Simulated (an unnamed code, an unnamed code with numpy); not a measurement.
# SrGaSiH: doping and the phonons, part 3 of 3

Does heavy doping soften SrGaSiH? The cell was relaxed beforehand at this level; its volume lies 8.2 % under that of the starting entry.

unnamed code; DFT LDA, scalar-relativistic, plane waves, PAW.

So far: Ground state, charge 0 e/cell; Phonons, charge 0 e/cell; Ground state, charge 0.08 e/cell; Phonons, charge 0.08 e/cell; Ground state, charge 0.24 e/cell; Phonons, charge 0.24 e/cell. The relaxed cell has a = 4.109, c = 4.768 Å (conventional setting).

### 15. Ground state, charge 0.6 e/cell

input.yaml

```yaml
crystal:
  lattice:
    - [4.1094412166, 0.0, 0.0]
    - [-2.0547206083, 3.5588804889, 0.0]
    - [0.0, 0.0, 4.7675703566]
  atoms:
    - { symbol: Sr, position: [0.0, 0.0, -0.0046220311] }
    - { symbol: Ga, position: [0.6666666667, 0.3333333333, 0.546151658] }
    - { symbol: Si, position: [0.3333333333, 0.6666666667, 0.4439184959] }
    - { symbol: H, position: [0.6666666667, 0.3333333333, 0.9114518772] }
total_charge: 0.6
kpoints:
  mp_grid: { grid: [9, 9, 8] }
hamiltonian:
  xc: lda
scf:
  occupations: { method: fermi_dirac, width: 0.1 }
  n_extra_bands: 10
output:
  forces: true
  stress: true
  eigenvalues: true
  populations: true
```

Run with:

```console
$ dft run input.yaml --threads 4 --pin off --max-ram 8192MiB --backend cpu --events-out ev --progress --plain --runs-dir out
```

Numbers of over 12 decimals in the logs are rounded to 6 here.

The program printed:

```text
[...]
Crystal: 4 atoms, lattice volume = 69.726 Å³
Basis set: ecut = 420 eV, 1347 PW (Γ)
Bands: 24, of which v1, the nominal top of the filled ones, is band 14 counted from 1 (13 counted from 0)
Symmetry: 6 space group operations
[...]
k-points: 81 of 648 (time reversal used)
[...]
k-point 2: bands = [... 10 lower, 3.1200, 7.8189, 7.9820, 7.9820, 9.8578, 10.8546, 10.8546, 12.2473, ... 6 higher]
  k-point 80: bands = [... 10 lower, 1.2191, 4.4185, 5.3117, 7.2367, 11.1556, 13.0538, 13.2351, 14.0158, ... 6 higher]
--- Löwdin populations: 4 sites ---
  site symbol       q [e]
     0     Sr      8.2122
     1     Ga     13.4300
     2     Si      4.3317
     3      H      1.2056
  spilling = 0.008045 (of n_electrons = 27.400000)
[key lines of the parts left out:]
SCF converged after 9 iterations
Free energy (F): -7782.324977 eV
Fermi energy:    7.732673 eV
P = ⅓ Tr σ = 7.4104 GPa (74.104 kbar)
```

The job ended after 4.7 s (4 threads of Arm Neoverse V2, shared host; peak memory 0.48 GiB).

### 16. Phonons, charge 0.6 e/cell

Edit input.yaml of step 15 so:

```diff
@@ -19,5 +19,4 @@
 output:
-  forces: true
-  stress: true
   eigenvalues: true
-  populations: true
+phonons:
+  method: dfpt
```

The program printed:

```text
[...]
Crystal: 4 atoms, lattice volume = 69.726 Å³
Basis set: ecut = 420 eV, 1347 PW (Γ), exchange–correlation on 60×60×64 points (8 copies of the dense FFT grid, shifted against one another)
Bands: 24, of which v1, the nominal top of the filled ones, is band 14 counted from 1 (13 counted from 0)
Symmetry: 6 space group operations
k-points: 185 of 648 (irreducible under 2 space group operations, time reversal used)
[...]
k-point 1: bands = [... 10 lower, 3.8147, 7.2137, 7.8195, 7.8195, 9.6144, 11.4285, 11.4285, 12.9097, ... 6 higher]
  k-point 2: bands = [... 10 lower, 3.1199, 7.8189, 7.9820, 7.9820, 9.8578, 10.8546, 10.8546, 12.2473, ... 6 higher]
  k-point 184: bands = [... 10 lower, 2.5790, 4.2895, 5.8711, 7.1652, 11.5622, 12.0826, 12.7010, 13.0089, ... 6 higher]
[...]
ASR residual: 2.184e-5 → 0.000e0 eV/Å²; symmetrization residual: 4.656e-6 eV/Å²
  ASR residual per site (eV/Å²): 1.01e-5 2.18e-5 2.02e-5 1.10e-5
[...]
[key lines of the parts left out:]
SCF converged after 12 iterations
Free energy (F): -7782.324977 eV
Fermi energy:    7.732658 eV
```

It took 58 s on 4 threads; peak memory 0.99 GiB; 3.6 min of CPU time.

### 17. The series

This step: DFT LDA, scalar-relativistic, plane waves, PAW (unnamed code with numpy post-processing).

At the cell of the ground state; adiabatic phonons, no LO-TO term. Series, by row:

```
cell charge x on a uniform background (positive: holes) (e/cell)  carriers (cm^-3)  pressure change (GPa)  gap between the band sets (eV)  Fermi level - valence top (eV)  largest force component (eV/Å)  highest Γ mode (cm⁻¹)  lowest optical Γ mode (cm⁻¹)  lowest mode off Γ (cm⁻¹)
                                                            -0.6           8.61e21                 -6.375                          0.2891                           1.176                          0.4936                   1066                         126.8                         -
                                                           -0.24           3.44e21                 -2.618                          0.2699                          0.7852                          0.2034                   1091                         132.6                         -
                                                           -0.08           1.15e21                 -0.861                          0.2566                          0.4568                          0.0664                   1108                         134.4                         -
                                                               0                 0                 -0.005                          0.2458                               -                          0.0064                   1132                         136.1                         -
                                                            0.08           1.15e21                  0.915                          0.2687                         -0.4926                          0.0271                   1128                         136.6                         -
                                                            0.24           3.44e21                  2.868                          0.3056                         -0.7397                          0.0776                   1111                         135.9                         -
                                                             0.6           8.61e21                  7.411                          0.3833                         -0.9595                          0.2495                   1087                         134.5                         -
```

Table of frequency by cell charge x on a uniform background (positive: holes):

```
cell charge x on a uniform background (positive: holes) (e/cell)  highest Γ mode (cm⁻¹)  lowest optical Γ mode (cm⁻¹)
                                                          -0.600                   1066                           127
                                                          -0.240                   1091                           133
                                                          -0.080                   1108                           134
                                                           0.000                   1132                           136
                                                           0.080                   1128                           137
                                                           0.240                   1111                           136
                                                           0.600                   1087                           134
```

### 18. Summary of results

```yaml
cell_charge_x_on_a_uniform_background_positive_holes_e_cell_first_and_last: -0.6 and 0.6
pressure_change_gpa_first_and_last: -6.375 and 7.411
gap_between_the_band_sets_ev_first_and_last: 0.2891 and 0.3833
fermi_level_valence_top_ev_first_and_last: 1.176 and -0.9595
largest_force_component_ev_a_first_and_last: 0.4936 and 0.2495
highest_gamma_mode_cm_minus1_first_and_last: 1066 and 1087
lowest_optical_gamma_mode_cm_minus1_first_and_last: 126.8 and 134.5
```

With electrons at 8.6e21 cm⁻³ the highest zone-centre frequency falls by 5.8 %. With holes at 8.6e21 cm⁻³ the highest zone-centre frequency falls by 3.9 %. The highest zone-centre frequency goes from 1132 to 1087 cm⁻¹ at the last point. Frequencies are ranked by size, not followed by pattern, so where modes cross a single mode can soften far more than these figures show. In the members of the series only the zone centre was solved for the phonons. The ions stay at the places of the neutral crystal. The added charge is neutralised by a uniform background, so no dopant atoms are present, and the pressure of such a cell depends on that convention. Spin–orbit coupling is left out, which can shift and split bands of the heavier elements.

[Launcher and loader lines and one remark on files are left out of these logs.]

[Logs are printed without paths, hosts, clocks, repeated set-up lines and the standing remarks that a program may print on its own settings, such as how far it seeks lower states.]

[Hosts, paths, dates, database ids (printed as entryN), source tags and the programs' standing remarks are cut or masked in the printed files.]
